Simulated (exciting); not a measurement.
# Core excitons at the Ag L₃ edge of Ag3SI, part 2 of 3

Wanted: the near-edge spectrum and the bound core excitons at the Ag L₃ edge of Ag3SI.

exciting sodium; X-ray absorption, core-level Bethe-Salpeter equation, exchange and statically screened direct term, Tamm-Dancoff, all-electron LAPW+lo LDA.

So far. Step 3 (A richer basis for the empty states): Against the first ground state the total energy moves by -8 meV an atom and the gap by 0.00 eV.

## Step 4: Screening, kernels and BSE for Ag atom 2

The absorber has 2 S at 2.52 Å, 1 I at 3.02 Å and 1 I at 3.16 Å (4-fold, site symmetry 1).

The input, input.xml:

```
<input>
  <title>Ag3SI</title>
  <structure speciespath="." autormt="false" epslat="1.0e-5">
    <crystal>
      <basevect>6.5038452570 3.7549968099 5.3103674153</basevect>
      <basevect>-6.5038452570 3.7549968099 5.3103674153</basevect>
      <basevect>0.0000000000 -7.5099936199 5.3103674153</basevect>
    </crystal>
    <species speciesfile="I.xml" rmt="2.300">
      <atom coord="0.5000000000 0.5000000000 0.5000000000"/>
    </species>
    <species speciesfile="Ag.xml" rmt="2.300">
      <atom coord="0.8895000000 0.0175000000 0.5300000000"/>
      <atom coord="0.0175000000 0.5300000000 0.8895000000"/>
      <atom coord="0.5300000000 0.8895000000 0.0175000000"/>
    </species>
    <species speciesfile="S.xml" rmt="2.300">
      <atom coord="0.0319000000 0.0319000000 0.0319000000"/>
    </species>
  </structure>
  <groundstate do="skip" xctype="LDA_PW" ngridk="3 3 3" rgkmax="7" gmaxvr="14" nempty="8" swidth="0.001" maxscl="100" epsengy="1e-5"/>
  <xs xstype="BSE" ngridk="3 3 3" ngridq="3 3 3" vkloff="0.097 0.273 0.493" rgkmax="7" nempty="43" gqmax="3" lmaxapwwf="5" lmaxemat="3" broad="0.04410" tevout="true">
    <energywindow intv="120.206 121.823" points="439"/>
    <screening screentype="full" nempty="71"/>
    <BSE xas="true" xasspecies="2" xasatom="1" xasedge="L3" bsetype="singlet" nstlxas="1 39"/>
    <qpointset>
      <qpoint>0 0 0</qpoint>
    </qpointset>
    <plan>
      <doonly task="xsgeneigvec"/>
      <doonly task="writepmatxs"/>
      <doonly task="scrgeneigvec"/>
      <doonly task="scrwritepmat"/>
      <doonly task="screen"/>
      <doonly task="scrcoulint"/>
    </plan>
  </xs>
</input>
```

The input, input.xml for the exchange start (cutoff and plan only):

```
  gqmax="2"
  <plan>
    <doonly task="exccoulint"/>
  </plan>
```

The input, input.xml for the last start (plan only):

```
  <plan>
    <doonly task="bse"/>
  </plan>
```

The run is started by

```sh
$ OMP_NUM_THREADS=1 mpirun -n 4 exciting
$ OMP_NUM_THREADS=1 mpirun -n 4 exciting
$ OMP_NUM_THREADS=4 exciting
```

Numbers of over 12 decimals in the logs are rounded to 6 here.

Log:

```text
| EXCITING SODIUM started for task xsgeneigvec ( 301)                          =
One-shot GS runs for BSE calculations
One-shot GS runs for k+qmt/2 grids
Info(xsgeneigvec): Generating eigenvectors for Q-point      1
Info(xsgeneigvec): Generation of eigenvectors finished
| EXCITING SODIUM started for task writepmatxs ( 320)                          =
Info(writepmatxs): Momentum matrix elements finished
| EXCITING SODIUM started for task scrgeneigvec ( 401)                         =
One-shot GS runs for BSE calculations
One-shot GS runs for k+qmt/2 grids
Info(xsgeneigvec): Generating eigenvectors for Q-point      1
Using screening GS parameters.
Info(xsgeneigvec): Generation of eigenvectors finished
| EXCITING SODIUM started for task scrwritepmat ( 420)                         =
Info(writepmatxs): Momentum matrix elements finished
Info(scrwritepmat): Momentum matrix elements for screening finished
| EXCITING SODIUM started for task screen ( 430)                               =
Info(screenlauncher): Calculating screening for unshifted q-grid.
Info(screenlauncher): Number of q points:      11
Info(screenlauncher): lowest (partially)  unoccupied state:     41
Info(screenlauncher): highest (partially) occupied state  :     40
Info(screenlauncher): number of occupied states considered:   40
Info(screenlauncher): number of unoccupied states considered:   72
Info(screenlauncher): Starting loop over q-points
Info(screenlauncher): Screening for unshifted q-grid finished
Info(screenlauncher): Screening finished
| EXCITING SODIUM started for task scrcoulint ( 440)                           =
Info(scrcoulintlauncher): Setting up screened Coulomb interaction matrix W.
Info(scrcoulintlauncher): Using momentum transfer vectors from list :   1 to  1
Info(scrcoulintlauncher): Calculating screened Coulomb interaction matrix W
Info(scrcoulintlauncher): Momentum transfer list index: iqmt=  1
Info(scrcoulintlauncher): Momentum transfer: vqmtl=   0.000   0.000   0.000
Info(scrcoulintlauncher): Calculating RR block of W
Info(scrcoulint): Inspecting occupations...
Info(setranges_modxs): Number of non-reduced k-points:       27
Info(setranges_modxs): Number of states considered:       84
Info(setranges_modxs): Number of (partially) occupied states:       28
Info(setranges_modxs): Highest (partially) occupied states:       40
Info(setranges_modxs): Number of (partially) unoccupied states:       44
Info(setranges_modxs): Lowest (partially) unoccupied states:       41
Info(scrcoulint): Selecting transitions...
Info(select_transitions): Inspecting transitions in the  band interval:
  lowest occupied state:   7
  highest occupied state:  10
  lowest unoccupied state:  41
  highest unoccupied state:  79
  Opening gap with a scissor of:      0.000/H      0.000/eV
Info(select_transitions): Number of participating transitions:    4212
Info(scrcoulint): Size of file SCCLI will be about     0.137076 GB
Info(scrcoulint): Using q-grid
Info(scrcoulint): Number of reduced q-points:     11
Info(scrcoulint): Number of non-reduced q-points:     27
Info(scrcoulint): Calculating W(G1,G2,qr) fourier coefficients
Info(scrcoulint): Calculating W matrix elements
Info(scrcoulintlauncher): Screened coulomb interaction finished for iqmt=   1
| EXCITING SODIUM started for task exccoulint ( 441)                           =
Info(exccoulintlauncher): Setting up exchange interaction matrix V.
Info(exccoulintlauncher): Using momentum transfer vectors from list :   1 to  1
Info(exccoulintlauncher):Calculating exchange interaction matrix V
Info(exccoulintlauncher): Momentum transfer list index: iqmt=  1
Info(exccoulintlauncher): Momentum transfer: vqmtl=   0.000   0.000   0.000
Info(exccoulintlauncher): Calculating RR block of V
Info(exccoulint): Inspecting occupations...
Info(setranges_modxs): Number of non-reduced k-points:       27
Info(setranges_modxs): Number of states considered:       84
Info(setranges_modxs): Number of (partially) occupied states:       28
Info(setranges_modxs): Highest (partially) occupied states:       40
Info(setranges_modxs): Number of (partially) unoccupied states:       44
Info(setranges_modxs): Lowest (partially) unoccupied states:       41
Info(exccoulint): Selecting transitions...
Info(select_transitions): Inspecting transitions in the  band interval:
  lowest occupied state:   7
  highest occupied state:  10
  lowest unoccupied state:  41
  highest unoccupied state:  79
  Opening gap with a scissor of:      0.000/H      0.000/eV
Info(select_transitions): Number of participating transitions:    4212
Info(exccoulint): Size of file EXCLI will be about     0.137076 GB
Info(exccoulint): Generating plane wave matrix elements for momentum transfer iqmt=   1
  Timing (in seconds)	   :     616.026
Info(exccoulint): Generating V matrix elements
Info(exccoulint): Zeroing Coulomb potential at G+qmt index:  1
Info(exccoulintlauncher): Exchange interaction finished for iqmt=   1
| EXCITING SODIUM started for task bse ( 445)                                  =
Info(bselauncher): Init time:    1.272730
Info(bselauncher): Setting up and diagonalizing BSE Hamiltonian.
Info(bselauncher): Using momentum transfer vectors from list :   1 to  1
Info(bselauncher): Distributing qmt-points over   1 processes.
Info(bselauncher): BSE type: singlet
Info(bselauncher): Momentum transfer list index: iqmt=  1
Info(bselauncher): Momentum transfer: vqmtl=   0.000   0.000   0.000
Info(bse): Inspecting occupations...
Info(setranges_modxs): Number of non-reduced k-points:       27
Info(setranges_modxs): Number of states considered:       84
Info(setranges_modxs): Number of (partially) occupied states:       28
Info(setranges_modxs): Highest (partially) occupied states:       40
Info(setranges_modxs): Number of (partially) unoccupied states:       44
Info(setranges_modxs): Lowest (partially) unoccupied states:       41
Info(select_transitions): Inspecting transitions in the  band interval:
  lowest occupied state:   7
  highest occupied state:  10
  lowest unoccupied state:  41
  highest unoccupied state:  79
  Opening gap with a scissor of:      0.000/H      0.000/eV
Info(select_transitions): Number of participating transitions:    4212
Info(bse): Selecting transitions...
Info(bse):bsegap (eV):  3283.826289
Info(bse): Assembling BSE matrix
  RR/RA blocks of global BSE-Hamiltonian:
  Size of the Hamiltonian:    4212
  Number of k-points:      27
  Distributing matrix to   1 processes
  Local matrix shape   4212 x  4212
Info(bse): max local RAM needed for BSE matrices ~     0.264361 GB
Info(setup_bse_block): Setting up RR part of hamiltonian
Info(setup_bse_block): Singlet spin state
Info(bse): Diagonalizing RR Hamiltonian (TDA)
Info(bse): Invoking Lapack routine ZHEEVR
      4212 eigen solutions found in the interval:
         i1=       1 i2=    4212
Info(bse): Writing excition energies and oscillator strengths to text file.
Info(makespectrum_dist): Making spectrum using formula for coupling with time reversed AR basis.
Info(makespectrum_dist): Using formalism for vanishing momentum transfer.
Info(writederived): Writing quantities derived from the macroscopic dielectric function.
Info(bselauncher): Spectrum finished for iqmt=  1
Info(bselauncher): All done for BSE type singlet
```

The job ended after 21 min (4 MPI ranks of Intel Xeon at 2.70GHz, shared host).

Wall time by task: xsgeneigvec 9.7 s, writepmatxs 14 s, scrgeneigvec 7.6 s, scrwritepmat 9.5 s, screen 3.8 min, scrcoulint 3.7 min, exccoulint 10 min, bse 2 min.

The Ag L₃ spectrum of Ag atom 2 (energy from the Kohn–Sham onset, core level to the lowest empty state found on the meshes used, 3282.98 eV; the ground-state mesh sets it, and the shifted mesh has its lowest transition 0.85 eV above it; Im ε scaled to the maximum of the singlet run; cut below the end of the band set):

```
E (eV)  isotropic  ε ⊥ c  ε ∥ c
  -9.5       0.03   0.03   0.03
  -9.0       0.03   0.03   0.03
  -8.5       0.03   0.03   0.03
  -8.0       0.03   0.03   0.03
  -7.5       0.04   0.04   0.04
  -7.0       0.04   0.04   0.04
  -6.5       0.04   0.04   0.04
  -6.0       0.05   0.05   0.05
  -5.5       0.05   0.05   0.05
  -5.0       0.06   0.06   0.06
  -4.5       0.06   0.06   0.06
  -4.0       0.07   0.07   0.07
  -3.5       0.08   0.08   0.08
  -3.0       0.10   0.10   0.10
  -2.5       0.11   0.11   0.11
  -2.0       0.14   0.13   0.14
  -1.5       0.17   0.17   0.17
  -1.0       0.21   0.21   0.21
  -0.5       0.28   0.28   0.28
   0.0       0.39   0.39   0.39
   0.5       0.53   0.53   0.52
   1.0       0.68   0.68   0.67
   1.5       0.79   0.79   0.79
   2.0       0.83   0.82   0.85
   2.5       0.84   0.82   0.87
   3.0       0.85   0.83   0.89
   3.5       0.88   0.86   0.92
   4.0       0.90   0.88   0.93
   4.5       0.90   0.89   0.93
   5.0       0.91   0.90   0.93
   5.5       0.90   0.90   0.92
   6.0       0.90   0.90   0.91
   6.5       0.91   0.91   0.91
   7.0       0.93   0.93   0.92
   7.5       0.94   0.95   0.93
   8.0       0.97   0.98   0.95
   8.5       0.99   1.01   0.97
   9.0       1.00   1.01   0.97
   9.5       1.00   1.01   0.96
  10.0       1.00   1.02   0.96
  10.5       0.99   1.00   0.96
  11.0       0.96   0.97   0.93
  11.5       0.93   0.94   0.91
  12.0       0.92   0.93   0.91
  12.5       0.92   0.92   0.91
  13.0       0.91   0.91   0.90
  13.5       0.90   0.90   0.89
  14.0       0.89   0.89   0.89
  14.5       0.89   0.89   0.89
  15.0       0.90   0.90   0.90
  15.5       0.91   0.91   0.90
  16.0       0.92   0.92   0.92
  16.5       0.93   0.92   0.94
  17.0       0.92   0.91   0.94
  17.5       0.90   0.89   0.91
  18.0       0.88   0.87   0.90
  18.5       0.87   0.85   0.89
  19.0       0.86   0.85   0.89
  19.5       0.86   0.85   0.88
```

Maxima (height): 8.9 eV (1.00) and 16.6 eV (0.93).

The Hamiltonian has 4212 rows. The lowest groups of eigenvalues and the brightest ones, on the scale above (the program counts from the shifted mesh's onset, 0.85 eV higher). Core spinors bring spin-forbidden partners, so dark means forbidden by spin or by symmetry, and the shifted mesh splits states that symmetry would keep together:

```
energy (eV)  states within 10 meV  relative strength
      0.529                     4               0.76
      0.653                     4               0.11
      1.007                     4               0.51
      1.118                     4               0.72
      1.237                     4              0.079
      1.332                     4               0.22
      1.393                     4               1.00
      1.528                     4               0.51
      1.682                     4               0.39
      3.797                     4               0.39
```

## Step 5: Independent particles

Changes to input.xml since step 4:

```diff
@@ -24,3 +24,3 @@
     <screening screentype="full" nempty="71"/>
-    <BSE xas="true" xasspecies="2" xasatom="1" xasedge="L3" bsetype="singlet" nstlxas="1 39"/>
+    <BSE xas="true" xasspecies="2" xasatom="1" xasedge="L3" bsetype="IP" nstlxas="1 39"/>
     <qpointset>
@@ -29,8 +29,3 @@
     <plan>
-      <doonly task="xsgeneigvec"/>
-      <doonly task="writepmatxs"/>
-      <doonly task="scrgeneigvec"/>
-      <doonly task="scrwritepmat"/>
-      <doonly task="screen"/>
-      <doonly task="scrcoulint"/>
+      <doonly task="bse"/>
     </plan>
```

The run is started by

```sh
$ OMP_NUM_THREADS=4 exciting
```

Log:

```text
| EXCITING SODIUM started for task bse ( 445)                                  =
Info(bselauncher): Init time:    1.498473
Info(bselauncher): Setting up and diagonalizing BSE Hamiltonian.
Info(bselauncher): Using momentum transfer vectors from list :   1 to  1
Info(bselauncher): Distributing qmt-points over   1 processes.
Info(bselauncher): BSE type: IP
Info(bselauncher): Momentum transfer list index: iqmt=  1
Info(bselauncher): Momentum transfer: vqmtl=   0.000   0.000   0.000
Info(bse): Inspecting occupations...
Info(setranges_modxs): Number of non-reduced k-points:       27
[...]
highest unoccupied state:  79
  Opening gap with a scissor of:      0.000/H      0.000/eV
Info(select_transitions): Number of participating transitions:    4212
Info(bse): Selecting transitions...
Info(bse):bsegap (eV):  3283.826289
Info(bse): IP requested, nothing much to do
Info(bse): Writing excition energies and oscillator strengths to text file.
Info(makespectrum_dist): Making spectrum using formula for coupling with time reversed AR basis.
Info(makespectrum_dist): Using formalism for vanishing momentum transfer.
Info(writederived): Writing quantities derived from the macroscopic dielectric function.
Info(bselauncher): Spectrum finished for iqmt=  1
Info(bselauncher): All done for BSE type IP
```

Run time: 3 s. Hardware: 4 threads.

Maxima (height): 10.9 eV (0.94); the curve is highest at the end of the window. The spectrum differs from the singlet run by 17 % r.m.s. Moving the earlier curve by +1.5 eV leaves 10 %. The highest maximum lies at 10.9 eV (0.94), against 8.9 eV (1.00).

## Step 6: Exchange alone

Changes to input.xml since step 5:

```diff
@@ -24,3 +24,3 @@
     <screening screentype="full" nempty="71"/>
-    <BSE xas="true" xasspecies="2" xasatom="1" xasedge="L3" bsetype="IP" nstlxas="1 39"/>
+    <BSE xas="true" xasspecies="2" xasatom="1" xasedge="L3" bsetype="RPA" nstlxas="1 39"/>
     <qpointset>
```

The run is started by

```sh
$ OMP_NUM_THREADS=4 exciting
```

Log:

```text
| EXCITING SODIUM started for task bse ( 445)                                  =
Info(bselauncher): Init time:    1.383596
Info(bselauncher): Setting up and diagonalizing BSE Hamiltonian.
Info(bselauncher): Using momentum transfer vectors from list :   1 to  1
Info(bselauncher): Distributing qmt-points over   1 processes.
Info(bselauncher): BSE type: RPA
Info(bselauncher): Momentum transfer list index: iqmt=  1
Info(bselauncher): Momentum transfer: vqmtl=   0.000   0.000   0.000
Info(bse): Inspecting occupations...
Info(setranges_modxs): Number of non-reduced k-points:       27
[...]
Info(setup_bse_block): Setting up RR part of hamiltonian
Info(setup_bse_block): Using RPA approximation
Info(bse): Diagonalizing RR Hamiltonian (TDA)
Info(bse): Invoking Lapack routine ZHEEVR
      4212 eigen solutions found in the interval:
         i1=       1 i2=    4212
Info(bse): Writing excition energies and oscillator strengths to text file.
Info(makespectrum_dist): Making spectrum using formula for coupling with time reversed AR basis.
Info(makespectrum_dist): Using formalism for vanishing momentum transfer.
Info(writederived): Writing quantities derived from the macroscopic dielectric function.
Info(bselauncher): Spectrum finished for iqmt=  1
Info(bselauncher): All done for BSE type RPA
```

It took 1.7 min on 4 threads.

Maxima (height): 10.9 eV (0.94); the curve is highest at the end of the window. The spectrum is that of the independent-particle run within 1 %.

## Step 7: Direct term alone

Changes to input.xml since step 6:

```diff
@@ -24,3 +24,3 @@
     <screening screentype="full" nempty="71"/>
-    <BSE xas="true" xasspecies="2" xasatom="1" xasedge="L3" bsetype="RPA" nstlxas="1 39"/>
+    <BSE xas="true" xasspecies="2" xasatom="1" xasedge="L3" bsetype="triplet" nstlxas="1 39"/>
     <qpointset>
```

The run is started by

```sh
$ OMP_NUM_THREADS=4 exciting
```

Log:

```text
| EXCITING SODIUM started for task bse ( 445)                                  =
Info(bselauncher): Init time:    1.399923
Info(bselauncher): Setting up and diagonalizing BSE Hamiltonian.
Info(bselauncher): Using momentum transfer vectors from list :   1 to  1
Info(bselauncher): Distributing qmt-points over   1 processes.
Info(bselauncher): BSE type: triplet
Info(bselauncher): Momentum transfer list index: iqmt=  1
Info(bselauncher): Momentum transfer: vqmtl=   0.000   0.000   0.000
Info(bse): Inspecting occupations...
[...]
Info(setup_bse_block): Setting up RR part of hamiltonian
Info(setup_bse_block): Triplet spin state
Info(bse): Diagonalizing RR Hamiltonian (TDA)
Info(bse): Invoking Lapack routine ZHEEVR
      4212 eigen solutions found in the interval:
         i1=       1 i2=    4212
Info(bse): Writing excition energies and oscillator strengths to text file.
Info(makespectrum_dist): Making spectrum using formula for coupling with time reversed AR basis.
Info(makespectrum_dist): Using formalism for vanishing momentum transfer.
Info(writederived): Writing quantities derived from the macroscopic dielectric function.
Info(bselauncher): Spectrum finished for iqmt=  1
Info(bselauncher): All done for BSE type triplet
```

The job ended after 1.7 min (4 threads).

Maxima (height): 8.9 eV (1.00) and 16.6 eV (0.93). The spectrum is that of the singlet run within 1 %.

[end of part 2 of 3]

[Banner, clock and machine lines of the logs are left out without a mark of their own.]

[Logs are printed without paths, hosts, clocks, repeated set-up lines and the standing remarks that a program may print on its own settings, such as how far it seeks lower states.]

[Hosts, paths, dates, database ids (printed as entryN), source tags and the programs' standing remarks are cut or masked in the printed files.]
